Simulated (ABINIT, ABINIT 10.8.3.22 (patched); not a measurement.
# KMgF3 (Pm-3m): making up for missing bands

Aim: few bands, with and without a completion of the sum over empty states, for KMgF3 (Pm-3m).

Calculated with ABINIT 10.8.3.22 (patched build); PBE and many-body steps on it, plane waves.

Report form: the programs' logs are mostly left out.

### 1. Set-up

The structure is cubic, space group Pm-3m (No. 221). The conventional cell has a = 3.986 Å, b = 3.986 Å, c = 3.986 Å, α = 90.00°, β = 90.00°, γ = 90.00°. Nearest to K lie 12 F at 2.82 Å. Nearest to Mg lie 6 F at 1.99 Å. Nearest to F lie 2 Mg at 1.99 Å and 4 K at 2.82 Å. Farther neighbours and most contacts between anions are not listed.

The cell and positions come from the Crystallography Open Database and are kept as given unless a step says otherwise.

### 2. Empty states on the mesh, 2×2×2 mesh, 73 bands

This step: ABINIT 10.8.3.22 (patched build); DFT, PBE, plane waves, norm-conserving pseudopotentials.

The sums over transitions need many empty states on a uniform mesh; this step solves for them.

The input, run.abi:

```
acell 3*1.0 Angstrom
rprim 
  3.985900000000 0.000000000000 0.000000000000
  0.000000000000 3.985900000000 0.000000000000
  0.000000000000 0.000000000000 3.985900000000
ntypat 3
znucl 19 12 9
natom 5
typat 1 2 3 3 3
xred 
  0.500000000000 0.500000000000 0.500000000000
  0.000000000000 0.000000000000 0.000000000000
  0.500000000000 0.000000000000 0.000000000000
  0.000000000000 0.500000000000 0.000000000000
  0.000000000000 0.000000000000 0.500000000000
pp_dirpath "pseudos"
pseudos "K.upf, Mg.upf, F.upf"
ecut 38
ngkpt 2 2 2
nshiftk 1
shiftk 0 0 0
kptopt 1
chksymbreak 0
iscf -2
irdden 1
istwfk *1
nband 73
nbdbuf 6
tolwfr 1e-09
nstep 60
prtvol 0
indata_prefix "in"
outdata_prefix "out"
tmpdata_prefix "tmp"
```

Started as:

```console
abinit run.abi > log
```

It took 33 s on 1 MPI rank of Arm Neoverse V1, shared host; peak memory 0.09 GiB.

This step gave:

```
gap                                                           : 7.354 eV
k of the valence top                                          : 0.5, 0.5, 0.5
k of the conduction bottom                                    : 0, 0, 0
least direct gap                                              : 7.679 eV
k points computed                                             : 4
lowest point of the top converged band, above the valence top : 44.71 eV
```

On this mesh the gap is 7.354 eV.

The density comes from a self-consistent run that is not shown.

### 3. Screening, 2×2×2 mesh, 67 bands, screening to 122.5 eV

The RPA dielectric matrix is built and inverted for each q.

This step: RPA screening on PBE, plane waves, norm-conserving pseudopotentials.

run.abi, as its differences from that of step 2:

```diff
@@ -23,10 +23,11 @@
 chksymbreak 0
-iscf -2
-irdden 1
 istwfk *1
-nband 73
-nbdbuf 6
-tolwfr 1e-09
-nstep 60
-prtvol 0
+occopt 1
+irdwfk 1
+optdriver 3
+nband 67
+ecuteps 4.5
+inclvkb 2
+awtr 1
+symchi 1
 indata_prefix "in"
```

Started as:

```console
abinit run.abi > log
```

It took 17 s on 1 MPI rank; peak memory 0.22 GiB.

This step gave:

```yaml
eps_infinity_with_local_fields_on_this_mesh_along_the_program_s_q_direction: 2.022
the_same_without_local_fields: 2.161
plasma_frequency: 29.51 eV
plane_waves_in_the_screening_matrix: 179
```

Local fields lower ε∞ by 6 %. On a Γ-centred mesh this coarse the value itself is usually too large, while a short band sum pulls it down.

### 4. 67 bands

The self-energy is evaluated for the states that the input lists, and the levels follow from it, in one-shot runs by the linearised quasiparticle equation.

This step: G0W0 on PBE, plane waves, norm-conserving pseudopotentials.

run.abi, as its differences from that of step 3:

```diff
@@ -26,8 +26,17 @@
 irdwfk 1
-optdriver 3
+optdriver 4
 nband 67
+gwcalctyp 0
+ecutsigx 38
+symsigma 1
+nkptgw 2
+kptgw 
+  0.5000000000 0.5000000000 0.5000000000
+  0.0000000000 0.0000000000 0.0000000000
+bdgw 
+  18 23
+  18 23
 ecuteps 4.5
-inclvkb 2
-awtr 1
-symchi 1
+irdscr 1
+ppmodel 1
 indata_prefix "in"
```

Started as:

```console
abinit run.abi > log
```

Elapsed: 9.3 s, on 1 MPI rank; peak memory 0.25 GiB.

This step gave:

```yaml
g0w0_gap_on_the_points_computed: 11.10 eV
starting_gap_on_the_mesh: 7.354 eV
k_of_the_valence_top: 0.5, 0.5, 0.5
k_of_the_conduction_bottom: 0, 0, 0
z_at_the_valence_top: 0.83
z_at_the_conduction_bottom: 0.898
least_direct_g0w0_gap_on_the_computed_points: 11.46 eV
```

The gap on the mesh goes from 7.35 eV to 11.10 eV, a correction of +3.74 eV.

### 5. Screening, 2×2×2 mesh, 28 bands, screening to 122.5 eV

This step: RPA screening on PBE, plane waves, norm-conserving pseudopotentials.

run.abi, as its differences from that of step 4:

```diff
@@ -26,17 +26,8 @@
 irdwfk 1
-optdriver 4
-nband 67
-gwcalctyp 0
-ecutsigx 38
-symsigma 1
-nkptgw 2
-kptgw 
-  0.5000000000 0.5000000000 0.5000000000
-  0.0000000000 0.0000000000 0.0000000000
-bdgw 
-  18 23
-  18 23
+optdriver 3
+nband 28
 ecuteps 4.5
-irdscr 1
-ppmodel 1
+inclvkb 2
+awtr 1
+symchi 1
 indata_prefix "in"
```

Started as:

```console
abinit run.abi > log
```

Elapsed: 5.4 s, on 1 MPI rank; peak memory 0.21 GiB.

Numbers from this step:

| Property | Result |
| --- | --- |
| ε∞ with local fields, on this mesh, along the program's q direction | 1.690 |
| the same without local fields | 1.773 |
| plasma frequency | 29.51 eV |
| plane waves in the screening matrix | 179 |

### 6. 28 bands

This step: G0W0 on PBE, plane waves, norm-conserving pseudopotentials.

run.abi, as its differences from that of step 5:

```diff
@@ -26,8 +26,17 @@
 irdwfk 1
-optdriver 3
+optdriver 4
 nband 28
+gwcalctyp 0
+ecutsigx 38
+symsigma 1
+nkptgw 2
+kptgw 
+  0.5000000000 0.5000000000 0.5000000000
+  0.0000000000 0.0000000000 0.0000000000
+bdgw 
+  18 23
+  18 23
 ecuteps 4.5
-inclvkb 2
-awtr 1
-symchi 1
+irdscr 1
+ppmodel 1
 indata_prefix "in"
```

Started as:

```console
abinit run.abi > log
```

Wall time 6.3 s (1 MPI rank); peak memory 0.24 GiB.

Numbers from this step:

| Property | Result |
| --- | --- |
| G0W0 gap on the points computed | 12.97 eV |
| starting gap on the mesh | 7.354 eV |
| k of the valence top | 0.5, 0.5, 0.5 |
| k of the conduction bottom | 0, 0, 0 |
| Z at the valence top | 0.824 |
| Z at the conduction bottom | 0.918 |
| least direct G0W0 gap on the computed points | 13.30 eV |

Against G0W0 in ABINIT (2×2×2 mesh, 67 bands, screening to 122.5 eV, Godby-Needs plasmon pole), the gap moves by +1.874 eV.

### 7. Screening, 2×2×2 mesh, 28 bands, screening to 122.5 eV

This step: RPA screening on PBE, plane waves, norm-conserving pseudopotentials.

run.abi, as its differences from that of step 6:

```diff
@@ -26,17 +26,10 @@
 irdwfk 1
-optdriver 4
+optdriver 3
 nband 28
-gwcalctyp 0
-ecutsigx 38
-symsigma 1
-nkptgw 2
-kptgw 
-  0.5000000000 0.5000000000 0.5000000000
-  0.0000000000 0.0000000000 0.0000000000
-bdgw 
-  18 23
-  18 23
 ecuteps 4.5
-irdscr 1
-ppmodel 1
+inclvkb 2
+awtr 1
+symchi 1
+gwcomp 1
+gwencomp 1.5
 indata_prefix "in"
```

Started as:

```console
abinit run.abi > log
```

It took 15 s on 1 MPI rank; peak memory 0.21 GiB.

This step gave:

| Item | Value |
| --- | --- |
| ε∞ with local fields, on this mesh, along the program's q direction | 1.7 |
| the same without local fields | 1.773 |
| plasma frequency | 29.51 eV |
| plane waves in the screening matrix | 179 |

### 8. 28 bands, completed

This step: G0W0 on PBE, plane waves, norm-conserving pseudopotentials.

run.abi, as its differences from that of step 7:

```diff
@@ -26,8 +26,17 @@
 irdwfk 1
-optdriver 3
+optdriver 4
 nband 28
+gwcalctyp 0
+ecutsigx 38
+symsigma 1
+nkptgw 2
+kptgw 
+  0.5000000000 0.5000000000 0.5000000000
+  0.0000000000 0.0000000000 0.0000000000
+bdgw 
+  18 23
+  18 23
 ecuteps 4.5
-inclvkb 2
-awtr 1
-symchi 1
+irdscr 1
+ppmodel 1
 gwcomp 1
```

Started as:

```console
abinit run.abi > log
```

Wall time 6.8 s (1 MPI rank); peak memory 0.24 GiB.

This step gave:

```yaml
g0w0_gap_on_the_points_computed: 12.31 eV
starting_gap_on_the_mesh: 7.354 eV
k_of_the_valence_top: 0.5, 0.5, 0.5
k_of_the_conduction_bottom: 0, 0, 0
least_direct_g0w0_gap_on_the_computed_points: 12.64 eV
```

Against G0W0 in ABINIT (2×2×2 mesh, 67 bands, screening to 122.5 eV, Godby-Needs plasmon pole), the gap moves by +1.217 eV.

### 9. Screening, 2×2×2 mesh, 36 bands, screening to 122.5 eV

This step: RPA screening on PBE, plane waves, norm-conserving pseudopotentials.

run.abi, as its differences from that of step 8:

```diff
@@ -26,19 +26,8 @@
 irdwfk 1
-optdriver 4
-nband 28
-gwcalctyp 0
-ecutsigx 38
-symsigma 1
-nkptgw 2
-kptgw 
-  0.5000000000 0.5000000000 0.5000000000
-  0.0000000000 0.0000000000 0.0000000000
-bdgw 
-  18 23
-  18 23
+optdriver 3
+nband 36
 ecuteps 4.5
-irdscr 1
-ppmodel 1
-gwcomp 1
-gwencomp 1.5
+inclvkb 2
+awtr 1
+symchi 1
 indata_prefix "in"
```

Started as:

```console
abinit run.abi > log
```

Run time: 8.8 s. Hardware: 1 MPI rank; peak memory 0.21 GiB.

Numbers from this step:

| Item | Value |
| --- | --- |
| ε∞ with local fields, on this mesh, along the program's q direction | 1.921 |
| the same without local fields | 2.032 |
| plasma frequency | 29.51 eV |
| plane waves in the screening matrix | 179 |

### 10. 36 bands

This step: G0W0 on PBE, plane waves, norm-conserving pseudopotentials.

run.abi, as its differences from that of step 9:

```diff
@@ -26,8 +26,17 @@
 irdwfk 1
-optdriver 3
+optdriver 4
 nband 36
+gwcalctyp 0
+ecutsigx 38
+symsigma 1
+nkptgw 2
+kptgw 
+  0.5000000000 0.5000000000 0.5000000000
+  0.0000000000 0.0000000000 0.0000000000
+bdgw 
+  18 23
+  18 23
 ecuteps 4.5
-inclvkb 2
-awtr 1
-symchi 1
+irdscr 1
+ppmodel 1
 indata_prefix "in"
```

Started as:

```console
abinit run.abi > log
```

Wall time 7.3 s (1 MPI rank); peak memory 0.24 GiB.

Numbers from this step:

```
G0W0 gap on the points computed              : 11.73 eV
starting gap on the mesh                     : 7.354 eV
k of the valence top                         : 0.5, 0.5, 0.5
k of the conduction bottom                   : 0, 0, 0
least direct G0W0 gap on the computed points : 12.08 eV
```

Against G0W0 in ABINIT (2×2×2 mesh, 67 bands, screening to 122.5 eV, Godby-Needs plasmon pole), the gap moves by +0.630 eV.

### 11. Screening, 2×2×2 mesh, 36 bands, screening to 122.5 eV

This step: RPA screening on PBE, plane waves, norm-conserving pseudopotentials.

run.abi, as its differences from that of step 10:

```diff
@@ -26,17 +26,10 @@
 irdwfk 1
-optdriver 4
+optdriver 3
 nband 36
-gwcalctyp 0
-ecutsigx 38
-symsigma 1
-nkptgw 2
-kptgw 
-  0.5000000000 0.5000000000 0.5000000000
-  0.0000000000 0.0000000000 0.0000000000
-bdgw 
-  18 23
-  18 23
 ecuteps 4.5
-irdscr 1
-ppmodel 1
+inclvkb 2
+awtr 1
+symchi 1
+gwcomp 1
+gwencomp 3
 indata_prefix "in"
```

Started as:

```console
abinit run.abi > log
```

Wall time 18 s (1 MPI rank); peak memory 0.21 GiB.

This step gave:

```yaml
eps_infinity_with_local_fields_on_this_mesh_along_the_program_s_q_direction: 1.926
the_same_without_local_fields: 2.032
plasma_frequency: 29.51 eV
plane_waves_in_the_screening_matrix: 179
```

### 12. 36 bands, completed

This step: G0W0 on PBE, plane waves, norm-conserving pseudopotentials.

run.abi, as its differences from that of step 11:

```diff
@@ -26,8 +26,17 @@
 irdwfk 1
-optdriver 3
+optdriver 4
 nband 36
+gwcalctyp 0
+ecutsigx 38
+symsigma 1
+nkptgw 2
+kptgw 
+  0.5000000000 0.5000000000 0.5000000000
+  0.0000000000 0.0000000000 0.0000000000
+bdgw 
+  18 23
+  18 23
 ecuteps 4.5
-inclvkb 2
-awtr 1
-symchi 1
+irdscr 1
+ppmodel 1
 gwcomp 1
```

Started as:

```console
abinit run.abi > log
```

Run time: 7.3 s. Hardware: 1 MPI rank; peak memory 0.24 GiB.

This step gave:

```
G0W0 gap on the points computed              : 11.49 eV
starting gap on the mesh                     : 7.354 eV
k of the valence top                         : 0.5, 0.5, 0.5
k of the conduction bottom                   : 0, 0, 0
least direct G0W0 gap on the computed points : 11.84 eV
```

Against G0W0 in ABINIT (2×2×2 mesh, 67 bands, screening to 122.5 eV, Godby-Needs plasmon pole), the gap moves by +0.390 eV.

### 13. The runs together

Times are wall times on 1 MPI rank of Arm Neoverse V1, shared host, good to a factor of about two. A run's time includes the screening step that it read.

```tsv
run	mesh	bands	screening cutoff (eV)	DFT gap (eV)	gap on the mesh (eV)	direct (eV)	ε∞ used	time
67 bands	2×2×2	67	122.5	7.354	11.098	11.457	2.02	27 s
28 bands	2×2×2	28	122.5	7.354	12.972	13.298	1.69	12 s
28 bands, completed	2×2×2	28	122.5	7.354	12.315	12.638	1.70	21 s
36 bands	2×2×2	36	122.5	7.354	11.728	12.080	1.92	16 s
36 bands, completed	2×2×2	36	122.5	7.354	11.488	11.837	1.93	25 s
```

### 14. What came out

| Property | Result |
| --- | --- |
| 67 bands | 11.098 eV |
| 28 bands | 12.972 eV |
| 28 bands, completed | 12.315 eV |
| 36 bands | 11.728 eV |
| 36 bands, completed | 11.488 eV |

In words: 28 bands: +1.874 eV against 67 bands. 28 bands, completed: +1.217 eV against 67 bands. 36 bands: +0.630 eV against 67 bands. 36 bands, completed: +0.390 eV against 67 bands. The row with most bands is itself short of the limit, so it is no exact reference, and agreement of a truncated run with it can be a cancellation between the edges. In the G0W0 runs levels were corrected at 2 k points alone, so a gap called «on the mesh» is the least over those, and an edge elsewhere would be missed. The 2×2×2 mesh is coarse for this cell, which bears on the long-range parts of exchange and screening. This is the ideal cubic cell; many perovskites, halides above all, are cubic only on average, and local tilts or off-centring can widen the gap.

[Paths, hosts, dates, memory and timing lines, banners, echoed tables and standing remarks are left out of the program output.]

[Logs are printed without paths, hosts, clocks, repeated set-up lines and the standing remarks that a program may print on its own settings, such as how far it seeks lower states.]

[Runs of the session that timed out or met a known fault of the program may be left out.]

[Hosts, paths, dates, database ids (printed as entryN), source tags and the programs' standing remarks are cut or masked in the printed files.]

[G0W0 gaps are taken among the corrected bands and points alone; a level outside them can change the order at an edge.]

[Where the unnamed code stands beside ABINIT at settings called matched, ABINIT's density can come from a denser mesh and the files from another edition; pairs whose starting gaps differed by over 0.03 eV were left out, so agreement reads better than it is.]
